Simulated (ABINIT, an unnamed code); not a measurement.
# Do two plane-wave codes agree on CdBr2 (P6_3mc)?, part 2 of 2

Wanted: a cross-check of GW on CdBr2 (P6_3mc) between programs and kinds of potentials.

ABINIT 10.8.3 and the unnamed code; LDA and many-body steps on it, plane waves. Known limits of the many-body steps: not at the basis limit; no spin-orbit coupling; coarse k mesh.

So far. Step 3 (Screening, 3×3×1 mesh, 161 bands, screening to 141.5 eV): Local fields lower ε∞ by 12 %. On a Γ-centred mesh this coarse the value itself is usually too large, while a short band sum pulls it down. Step 4 (ABINIT, norm-conserving, Godby-Needs plasmon pole): The gap on the mesh goes from 2.53 eV to 4.29 eV, a correction of +1.77 eV.

The database entry behind the starting cell has ideal inner coordinates that were not refined, so it need not match the best structure at ambient conditions.

## (6) ABINIT, norm-conserving, contour deformation

This step: G0W0 on LDA, plane waves, norm-conserving pseudopotentials.

Contents of run.abi:

```
acell 3*1.0 Angstrom
rprim 
  3.985000000011 -0.000000000003 0.000000000000
  -1.992500000003 3.451111234092 0.000000000000
  0.000000000000 0.000000000000 12.561000000000
ntypat 2
znucl 48 35
natom 6
typat 1 1 2 2 2 2
xred 
  0.333333333333 0.666666666667 0.375000000000
  0.666666666667 0.333333333333 0.875000000000
  0.333333333333 0.666666666667 0.000000000000
  0.666666666667 0.333333333333 0.500000000000
  0.000000000000 0.000000000000 0.250000000000
  0.000000000000 0.000000000000 0.750000000000
pp_dirpath "pseudos"
pseudos "Cd.upf, Br.upf"
ecut 47
ngkpt 3 3 1
nshiftk 1
shiftk 0 0 0
kptopt 1
chksymbreak 0
istwfk *1
occopt 1
irdwfk 1
optdriver 4
nband 161
gwcalctyp 2
ecutsigx 47
symsigma 1
nkptgw 1
kptgw 
  0.0000000000 0.0000000000 0.0000000000
bdgw 
  33 36
ecuteps 5.2
irdscr 1
gwmem 01
indata_prefix "in"
outdata_prefix "out"
tmpdata_prefix "tmp"
```

Command:

```
> OMP_NUM_THREADS=1 mpirun -n 8 abinit run.abi > log
```

Numbers of over 12 decimals in the logs are rounded to 6 here.

The program printed:

```text
.Version 10.8.3 of ABINIT. v10.8.2 released Aug 2026.

 Symmetries : space group P6_3 m c (#186); Bravais hP (primitive hexag.)
[... echo of the input left out ...]
== DATASET  1 ==================================================================
-   mpi_nproc: 8, omp_nthreads: 1 (-1 if OMP is not activated)

--- !DatasetInfo
iteration_state: {dtset: 1, }
dimensions: {natom: 6, nkpt: 3, mband: 161, nsppol: 1, nspinor: 1, nspden: 1, mpw: 18043, }
cutoff_energies: {ecut:  47.0, pawecutdg:  -1.0, }
electrons: {nelect:   6.80000000E+01, charge:   0.00000000E+00, occopt:   1.00000000E+00, tsmear:   1.00000000E-02, }

 SIGMA: Calculation of the GW corrections

 Based on a program developped by R.W. Godby, V. Olevano, G. Onida, and L. Reining.
 Incorporated in ABINIT by V. Olevano, G.-M. Rignanese, and M. Torrent.
.Using double precision arithmetic ; gwpc =  8

[... cell and pseudopotentials left out ...]
--------------------------------------------------------------------------------

 ==== K-mesh for the wavefunctions ====
 Number of points in the irreducible wedge :     3
[... list of points left out ...]
 Together with 12 symmetry operations and time-reversal symmetry
 yields     9 points in the full Brillouin Zone.

 ==== Q-mesh for screening function ====
 Number of points in the irreducible wedge :     3
[... list of points left out ...]
 Together with 12 symmetry operations and time-reversal symmetry
 yields     9 points in the full Brillouin Zone.

 vcoul_init : cutoff-mode = AUXILIARY_FUNCTION
 q-points for optical limit:   1
     1)      0.000010    0.000020    0.000030
 setmesh: FFT mesh size selected  =    45x   45x  150
          total number of points  =       303750

 Number of electrons calculated from density =   68.0000; Expected =   68.0000
[...]
number of symmetry operations                      12
 number of k-points in BZ                            9
 number of q-points in BZ                            9
 number of frequencies for dSigma/dE                 9
 frequency step for dSigma/dE [eV]                0.25
 number of omega for Sigma on real axis              0
 max omega for Sigma on real axis  [eV]           0.00
 zcut for avoiding poles [eV]                     0.10

 EPSILON^-1 parameters (SCR file):
 dimension of the eps^-1 matrix on file            649
 dimension of the eps^-1 matrix used               649
 number of plane-waves for wavefunctions         18043
 number of bands                                   161
 number of q-points in IBZ                           3
 number of frequencies                              24
 number of real frequencies                         16
 number of imag frequencies                          8

 matrix elements of self-energy operator (all in [eV])

 Perturbative Calculation

--- !SelfEnergy_ee
iteration_state: {dtset: 1, }
kpoint     : [   0.000,    0.000,    0.000, ]
spin       : 1
KS_gap     :    2.527
QP_gap     :    4.212
Delta_QP_KS:    1.684
data: !SigmaeeData |
     Band     E0 <VxcDFT>   SigX SigC(E0)      Z dSigC/dE  Sig(E)    E-E0       E
       33   1.953 -14.386 -18.109   2.858   0.754  -0.326 -15.038  -0.653   1.300
       33   0.000   0.000   0.000   0.000   0.000   0.000   0.000   0.000   0.000
       34   1.953 -14.386 -18.109   2.858   0.754  -0.326 -15.038  -0.653   1.300
[...]
36   5.830 -12.769  -8.237  -3.095   0.787  -0.270 -11.638   1.131   6.961
       36   0.000   0.000   0.000   0.001   0.000   0.000   0.001   0.001   0.001

== END DATASET(S) ==============================================================
================================================================================

 -outvars: echo values of variables after computation  --------
           etotal      0.0000000000E+00
            nband         161
             nkpt           3
          spgroup         186
 [... the other variables as echoed above ...]

 Calculation completed.
```

This step gave:

- G0W0 gap on the points computed: 4.212 eV
- starting gap on the mesh: 2.527 eV
- k of the valence top: 0, 0, 0
- k of the conduction bottom: 0, 0, 0
- Z at the valence top: 0.754
- Z at the conduction bottom: 0.804
- least direct G0W0 gap on the computed points: 4.212 eV

Against G0W0 in ABINIT (3×3×1 mesh, 161 bands, screening to 141.5 eV, Godby-Needs plasmon pole), the gap moves by −0.082 eV.

## (7) the unnamed code, norm-conserving, Godby-Needs plasmon pole

This step: unnamed code; G0W0 on LDA, plane waves, norm-conserving pseudopotentials.

Now the one-shot GW correction: screening in the RPA, then the self-energy of the levels asked for.

Contents of input.yaml:

```yaml
crystal:
  lattice:
    - [3.985, 0.0, 0.0]
    - [-1.9925, 3.4511112341, 0.0]
    - [0.0, 0.0, 12.561]
  atoms:
    - { symbol: Cd, position: [0.3333333333, 0.6666666667, 0.375] }
    - { symbol: Cd, position: [0.6666666667, 0.3333333333, 0.875] }
    - { symbol: Br, position: [0.3333333333, 0.6666666667, 0.0] }
    - { symbol: Br, position: [0.6666666667, 0.3333333333, 0.5] }
    - { symbol: Br, position: [0.0, 0.0, 0.25] }
    - { symbol: Br, position: [0.0, 0.0, 0.75] }
kpoints:
  mp_grid: { grid: [3, 3, 1] }
hamiltonian:
  xc: lda
  pseudopotentials: { kind: nc, accuracy: standard }
scf:
  occupations: { method: fixed }
gw:
  n_empty_bands: 127
  ecut_chi: 141.5
  qp_bands: [v2, c2]
  qp_kpoints: [[0.0, 0.0, 0.0]]
  screening: { model: godby_needs }
  pair_densities: pseudo
  plasmon_pole_fit_frequency: 23.2973
basis:
  ecutwfc: 1278.94
```

Command:

```
> dft run input.yaml --threads 8 --pin off --max-ram 14745MiB --backend cpu --events-out ev --progress --plain --runs-dir out
```

The program printed:

```text
Warning: basis.ecutwfc = 1278.94 eV is below the records' recommended 1387.780699 eV, and the density's cutoff is lower with it unless basis.ecutrho_ratio is high enough to keep the records' density cutoff: compare with a run at a higher cutoff
Engine: dft, aarch64-unknown-linux-gnu
Pseudopotentials: kind: nc
Pseudopotential: Cd, nc, valence charge 20, recommended cutoff 1387.780699 eV (normal), Cd.nc.paw (PseudoDojo's, or run here from an input of PseudoDojo's; its table is named by hamiltonian.pseudopotentials.accuracy)
Pseudopotential: Br, nc, valence charge 7, recommended cutoff 598.650497 eV (normal), Br.nc.paw (PseudoDojo's, or run here from an input of PseudoDojo's; its table is named by hamiltonian.pseudopotentials.accuracy)
Functional definition: SPW92
  exchange = slater_x
  correlation = pw_c
Crystal: 6 atoms, lattice volume = 172.747 Å³
Basis set: ecut = 1278.94 eV, 18043 PW (Γ)
Bands: 41, of which v1, the nominal top of the filled ones, is band 34 counted from 1 (33 counted from 0)
Symmetry: 12 space group operations
Space group: P63mc (ITA 186), of the structure as read, at distance tolerance 5.6e-5 Å
k-points: 3 of 9
Non-local potential: Cd, projectors of the file, l = 0: 2, l = 1: 2, l = 2: 2
Non-local potential: Br, projectors of the file, l = 0: 2, l = 1: 2, l = 2: 2
Initial density: superposition of atomic densities (chi_scale 0.1, normalization cell, long waves kept (reshape's long-wave potential 0.18 eV rms))
Initial wavefunctions: pseudopotential atomic-orbital guess
Functional: x = slater, c = lda
SCF iter   1: F=—  HF=-11265.504288 eV  |F-HF|=—  |Δ(HF+E_count)|=         —  Δρ=6.56e-2  dr2=1.08e1  ethr=3.10e-3  ⟨swp⟩=5.3  Hψ=510  notcnv=0  defer=15
preconditioner: auto → Resta (q_TF=auto, 2.336 Å⁻¹)  ε∞=3.7  [insulator: Δε(μ)=1.932 eV  Ē_g=12.481 eV  n_scr=38 (ndim 8)  ℏωp=20.4 eV  f_vac=0.063  ε∞_Penn≈3.7]
SCF iter   2: F=—  HF=-11262.321164 eV  |F-HF|=—  |Δ(HF+E_count)|=    3.18e0  Δρ=1.46e-2  dr2=5.38e-1  ethr=3.10e-3  ⟨swp⟩=3.0  Hψ=257  notcnv=0  defer=15
SCF iter   3: F=—  HF=-11262.152778 eV  |F-HF|=—  |Δ(HF+E_count)|=   1.68e-1  Δρ=5.77e-3  dr2=4.76e-2  ethr=7.91e-4  ⟨swp⟩=2.7  Hψ=155  notcnv=0  defer=15
SCF iter   4: F=—  HF=-11262.136040 eV  |F-HF|=—  |Δ(HF+E_count)|=   1.67e-2  Δρ=1.25e-3  dr2=2.42e-3  ethr=7.00e-5  ⟨swp⟩=3.0  Hψ=241  notcnv=0  defer=15
SCF iter   5: F=—  HF=-11262.135684 eV  |F-HF|=—  |Δ(HF+E_count)|=   3.55e-4  Δρ=3.49e-4  dr2=1.73e-4  ethr=3.57e-6  ⟨swp⟩=2.0  Hψ=219  notcnv=0  defer=15
SCF iter   6: F=—  HF=-11262.135766 eV  |F-HF|=—  |Δ(HF+E_count)|=   8.20e-5  Δρ=4.22e-5  dr2=4.10e-6  ethr=2.54e-7  ⟨swp⟩=2.3  Hψ=213  notcnv=0  defer=15
SCF iter   7: F=—  HF=-11262.135771 eV  |F-HF|=—  |Δ(HF+E_count)|=   4.22e-6  Δρ=9.85e-6  dr2=2.62e-7  ethr=6.03e-9  ⟨swp⟩=2.0  Hψ=174  notcnv=0  defer=15
SCF iter   8: F=-11262.135771 eV  HF=-11262.135771 eV  |F-HF|=4.69e-9  |Δ(HF+E_count)|=   2.79e-7  Δρ=2.39e-6  dr2=1.01e-8  ethr=1.47e-10  ⟨swp⟩=13.0  Hψ=550  notcnv=0
SCF 1 converged in 8 iterations: F = -11262.135771 eV  dr2 = 1.01e-8
NSCF: frozen V_eff on 3 k-points
G₀W₀ screening: q 1/3
[... further progress lines ...]
NSCF: frozen V_eff on 1 k-points
NSCF: frozen V_eff on 1 k-points
[...]
SCF converged after 8 iterations
Free energy (F): -11262.135771 eV
Harris-Foulkes:  -11262.135771 eV  (|F-HF|=4.69e-9)
Internal energy: -11262.135771 eV  (E = F + TS)
E sigma→0 (E₀):  -11262.135771 eV
Fermi energy:    4.029809 eV
--- Per-component energies (eV) ---
  E_band       = -1148.037554
  E_kinetic    = 3821.165873
  E_local      = -12874.772662  (includes V_loc(G=0)·N_el)
  E_nonlocal   = 455.108269
  E_hartree    = 4497.279009
  E_xc         = -1872.273659
  E_vxc        = -1544.099438  (∫ρ·V_xc dr)
  E_ewald      = -5288.642602
  E_smearing   = -0.000000  (= −TS)
  E_closure    = 0.000000  (closes the sum)
  Σ components = -11262.135771   (vs F -11262.135771, Δ=0.00e0)
--- Band table (eV) ---
  k-point 0: bands = [... 30 lower, 3.8919, 3.8919, 4.0298, 4.0298, 6.5361, 7.8892, 9.0732, 9.1300, ... 3 higher]
  k-point 1: bands = [... 30 lower, 3.2650, 3.7205, 3.9359, 3.9915, 7.6612, 8.0439, 9.6392, 10.3468, ... 3 higher]
  k-point 2: bands = [... 30 lower, 3.1093, 3.4878, 3.4878, 3.8849, 8.2159, 8.2159, 10.7517, 11.1292, ... 3 higher]
--- G₀W₀: ω_p = 23.2973 eV, 9 q-points, 127 empty bands' worth ---
  eigenvalues of the whole cell's RPA ε∞ on this k-mesh (on a slab, of 1 + 4πα/V) = 4.1508, 5.3838, 5.3838; static W/v taken at q = 0 is 0.199108
  GN-PPA: 729854/3945895 pairs with Re ω̃² < 0 across q-mesh
  bands read: the sum over 161 bands ends inside a degenerate multiplet in 2 slots, whose members it reads at an even weight; the widest, k=0: bands 161 to 162 (counted from 1) at 1/2 each
    ik  band        ε_KS         Σx   Σc(E_QP)       V_xc       Z   E_QP_lin       E_QP  E_QP is
     0    33      4.0298   -18.1571     3.0601   -14.3698  0.7915     3.2987     3.3026  root
     0    34      4.0298   -18.1571     3.0601   -14.3698  0.7915     3.2987     3.3026  root
     0    35      6.5361    -6.8046    -3.3365   -11.1951  0.8233     7.5963     7.5902  root
     0    36      7.8892    -8.2494    -3.3379   -12.7736  0.8131     9.0836     9.0755  root
```

It took 15 s on 8 threads; peak memory 2 GiB; 1.7 min of CPU time.

In the SCF lines HF is the Harris–Foulkes energy and dr2 the Hartree energy of the density residual, in eV; the loop may stop once dr2 is under the threshold and the program's other checks hold. Hψ counts applications of the Hamiltonian.

This step gave:

```yaml
g0w0_gap_on_the_points_computed: 4.288 eV
starting_gap_on_the_mesh: 2.506 eV
z_at_the_valence_top: 0.7915
z_at_the_conduction_bottom: 0.8233
k_of_the_valence_top: 0, 0, 0
k_of_the_conduction_bottom: 0, 0, 0
gap_by_the_linearised_equation: 4.298 eV
```

Against G0W0 in ABINIT (3×3×1 mesh, 161 bands, screening to 141.5 eV, Godby-Needs plasmon pole), the gap moves by −0.006 eV.

## (8) the unnamed code, PAW, contour deformation

This step: G0W0 on LDA, plane waves, PAW.

input.yaml: that of step 7 with these lines changed.

```diff
@@ -16,3 +16,2 @@
   xc: lda
-  pseudopotentials: { kind: nc, accuracy: standard }
 scf:
@@ -24,6 +23,2 @@
   qp_kpoints: [[0.0, 0.0, 0.0]]
-  screening: { model: godby_needs }
-  pair_densities: pseudo
-  plasmon_pole_fit_frequency: 23.2973
-basis:
-  ecutwfc: 1278.94
+  screening: { model: contour_deformation }
```

The program printed:

```text
[...]
Crystal: 6 atoms, lattice volume = 172.747 Å³
Basis set: ecut = 420 eV, 3401 PW (Γ)
Bands: 41, of which v1, the nominal top of the filled ones, is band 34 counted from 1 (33 counted from 0)
Symmetry: 12 space group operations
[...]
k-points: 3 of 9
[...]
SCF iter   1: F=—  HF=-27015.880737 eV  |F-HF|=—  |Δ(HF+E_count)|=         —  Δρ=6.25e-3  dr2=4.18e-2  ethr=1.77e-3  ⟨swp⟩=5.3  Hψ=433  notcnv=0  defer=15
[...]
SCF iter   7: F=-27015.866848 eV  HF=-27015.866848 eV  |F-HF|=2.88e-9  |Δ(HF+E_count)|=   2.29e-8  Δρ=2.63e-6  dr2=1.65e-8  ethr=1.47e-10  ⟨swp⟩=12.0  Hψ=552  notcnv=0
SCF 1 converged in 7 iterations: F = -27015.866848 eV  dr2 = 1.65e-8
[...]
NSCF: frozen V_eff on 3 k-points
G₀W₀ screening: q 1/3
[... further progress lines ...]
[...]
SCF converged after 7 iterations
Free energy (F): -27015.866848 eV
[...]
Internal energy: -27015.866848 eV  (E = F + TS)
E sigma→0 (E₀):  -27015.866848 eV
Fermi energy:    3.980593 eV
[...]
--- Band table (eV) ---
  k-point 0: bands = [... 30 lower, 3.8426, 3.8426, 3.9806, 3.9806, 6.4884, 7.8421, 9.0236, 9.0784, ... 3 higher]
  k-point 1: bands = [... 30 lower, 3.2154, 3.6712, 3.8864, 3.9423, 7.6133, 7.9960, 9.5893, 10.2952, ... 3 higher]
  k-point 2: bands = [... 30 lower, 3.0593, 3.4380, 3.4380, 3.8354, 8.1685, 8.1685, 10.7006, 11.0778, ... 3 higher]
--- G₀W₀: contour deformation, 6 samples at zero and on the imaginary axis and 1 off it, 9 q-points, 127 empty bands' worth ---
[...]
0    33      3.9806   -21.6025     3.0089   -18.2017  0.7611     3.5858     3.5887  root
     0    34      3.9806   -21.6025     3.0089   -18.2017  0.7611     3.5858     3.5887  root
     0    35      6.4884    -9.1351    -3.4256   -13.7598  0.8041     7.7092     7.6874  root
     0    36      7.8421   -11.1271    -3.4813   -15.9532  0.7907     9.2192     9.1868  root
```

The job ended after 6.3 s (8 threads; peak memory 0.76 GiB; 41 s of CPU time).

Numbers from this step:

```yaml
g0w0_gap_on_the_points_computed: 4.099 eV
starting_gap_on_the_mesh: 2.508 eV
z_at_the_valence_top: 0.7611
z_at_the_conduction_bottom: 0.8041
k_of_the_valence_top: 0, 0, 0
k_of_the_conduction_bottom: 0, 0, 0
gap_by_the_linearised_equation: 4.123 eV
```

Against G0W0 in ABINIT (3×3×1 mesh, 161 bands, screening to 141.5 eV, contour deformation), the gap moves by −0.113 eV.

## (9) the unnamed code, norm-conserving, contour deformation

This step: G0W0 on LDA, plane waves, norm-conserving pseudopotentials.

input.yaml: that of step 8 with these lines changed.

```diff
@@ -16,2 +16,3 @@
   xc: lda
+  pseudopotentials: { kind: nc, accuracy: standard }
 scf:
@@ -24 +25,4 @@
   screening: { model: contour_deformation }
+  pair_densities: pseudo
+basis:
+  ecutwfc: 1278.94
```

The program printed:

```text
[...]
Crystal: 6 atoms, lattice volume = 172.747 Å³
Basis set: ecut = 1278.94 eV, 18043 PW (Γ)
Bands: 41, of which v1, the nominal top of the filled ones, is band 34 counted from 1 (33 counted from 0)
Symmetry: 12 space group operations
[...]
k-points: 3 of 9
[...]
k-point 2: bands = [... 30 lower, 3.1093, 3.4878, 3.4878, 3.8849, 8.2159, 8.2159, 10.7517, 11.1292, ... 3 higher]
[...]
0    33      4.0298   -18.1571     3.0814   -14.3698  0.7598     3.3138     3.3240  root
     0    34      4.0298   -18.1571     3.0814   -14.3698  0.7598     3.3138     3.3240  root
     0    35      6.5361    -6.8046    -3.3781   -11.1951  0.8034     7.5632     7.5485  root
     0    36      7.8892    -8.2494    -3.4121   -12.7736  0.7898     9.0224     9.0013  root
[key lines of the parts left out:]
SCF converged after 8 iterations
Free energy (F): -11262.135771 eV
Fermi energy:    4.029809 eV
```

Elapsed: 16 s, on 8 threads; peak memory 2 GiB; 1.9 min of CPU time.

Numbers from this step:

| Quantity | Value |
| --- | --- |
| G0W0 gap on the points computed | 4.224 eV |
| starting gap on the mesh | 2.506 eV |
| k of the valence top | 0, 0, 0 |
| k of the conduction bottom | 0, 0, 0 |
| gap by the linearised equation | 4.249 eV |

Against G0W0 in ABINIT (3×3×1 mesh, 161 bands, screening to 141.5 eV, contour deformation), the gap moves by +0.012 eV.

## (10) Side by side

Times are wall times on the hardware named with each run, good to a factor of about two. A run's time includes the screening step that it read.

| run | mesh | bands | screening cutoff (eV) | DFT gap (eV) | gap on the mesh (eV) | direct (eV) | ε∞ used | time |
| --- | --- | --- | --- | --- | --- | --- | --- | --- |
| ABINIT, norm-conserving, Godby-Needs plasmon pole | 3×3×1 | 161 | 141.5 | 2.527 | 4.294 | 4.294 | 5.36 | - |
| ABINIT, norm-conserving, contour deformation | 3×3×1 | 161 | 141.5 | 2.527 | 4.212 | 4.212 | 5.47 | - |
| unnamed code, norm-conserving, Godby-Needs plasmon pole | 3×3×1 | 161 | 141.5 | 2.506 | 4.288 | - | 4.97 | 15 s |
| unnamed code, PAW, contour deformation | 3×3×1 | 161 | 141.5 | 2.508 | 4.099 | - | 4.98 | 6.3 s |
| unnamed code, norm-conserving, contour deformation | 3×3×1 | 161 | 141.5 | 2.506 | 4.224 | - | 4.97 | 16 s |

## (11) What came out

| Item | Value |
| --- | --- |
| ABINIT, norm-conserving, Godby-Needs plasmon pole | 4.294 eV |
| ABINIT, norm-conserving, contour deformation | 4.212 eV |
| unnamed code, norm-conserving, Godby-Needs plasmon pole | 4.288 eV |
| unnamed code, PAW, contour deformation | 4.099 eV |
| unnamed code, norm-conserving, contour deformation | 4.224 eV |
| known limits | not at the basis limit; no spin-orbit coupling; coarse k mesh |

unnamed code, norm-conserving, Godby-Needs plasmon pole lies −0.006 eV from ABINIT, norm-conserving, Godby-Needs plasmon pole; the starts differ by −0.021 eV and the shifts by +0.014 eV. The unnamed code solves the quasiparticle equation for its root while ABINIT linearises it; linearised, the unnamed code gives 4.298 eV, +0.004 eV from ABINIT. The unnamed code, PAW, contour deformation lies −0.113 eV from ABINIT, norm-conserving, contour deformation; the starts differ by −0.019 eV and the shifts by −0.094 eV. The unnamed code solves the quasiparticle equation for its root while ABINIT linearises it; linearised, the unnamed code gives 4.123 eV, −0.089 eV from ABINIT. The unnamed code, norm-conserving, contour deformation lies +0.012 eV from ABINIT, norm-conserving, contour deformation; the starts differ by −0.021 eV and the shifts by +0.033 eV. The unnamed code solves the quasiparticle equation for its root while ABINIT linearises it; linearised, the unnamed code gives 4.249 eV, +0.037 eV from ABINIT. Rows with PAW differ in potentials and in the treatment of core-valence exchange; only pairs with norm-conserving files and the same frequency model test the programs themselves. The unnamed code builds its density on the GW mesh itself and its time holds the whole chain; ABINIT read a density from a denser mesh. Bands and cutoff are finite, so the gap is not at the basis limit. The miss can reach some tenths of an eV and take either sign; the mesh is an error of its own. In the G0W0 runs levels were corrected at 1 k point alone, so a gap called «on the mesh» is the least over those, and an edge elsewhere would be missed. The 3×3×1 mesh is coarse for this cell (its supercell is 12 Å along the shortest edge). The RPA ε∞ on it, from the LDA start, is 4.15 and 5.38; such meshes misread the long-range screening, most where the gap is narrow. The many-body steps are scalar-relativistic: spin-orbit coupling is not in them.

[Paths, hosts, dates, memory and timing lines, banners, echoed tables and standing remarks are left out of the program output.]

[Logs are printed without paths, hosts, clocks, repeated set-up lines and the standing remarks that a program may print on its own settings, such as how far it seeks lower states.]

[Runs of the session that timed out or met a known fault of the program may be left out.]

[Hosts, paths, dates, database ids (printed as entryN), source tags and the programs' standing remarks are cut or masked in the printed files.]

[G0W0 gaps are taken among the corrected bands and points alone; a level outside them can change the order at an edge.]

[Where the unnamed code stands beside ABINIT at settings called matched, ABINIT's density can come from a denser mesh and the files from another edition; pairs whose starting gaps differed by over 0.03 eV were left out, so agreement reads better than it is.]
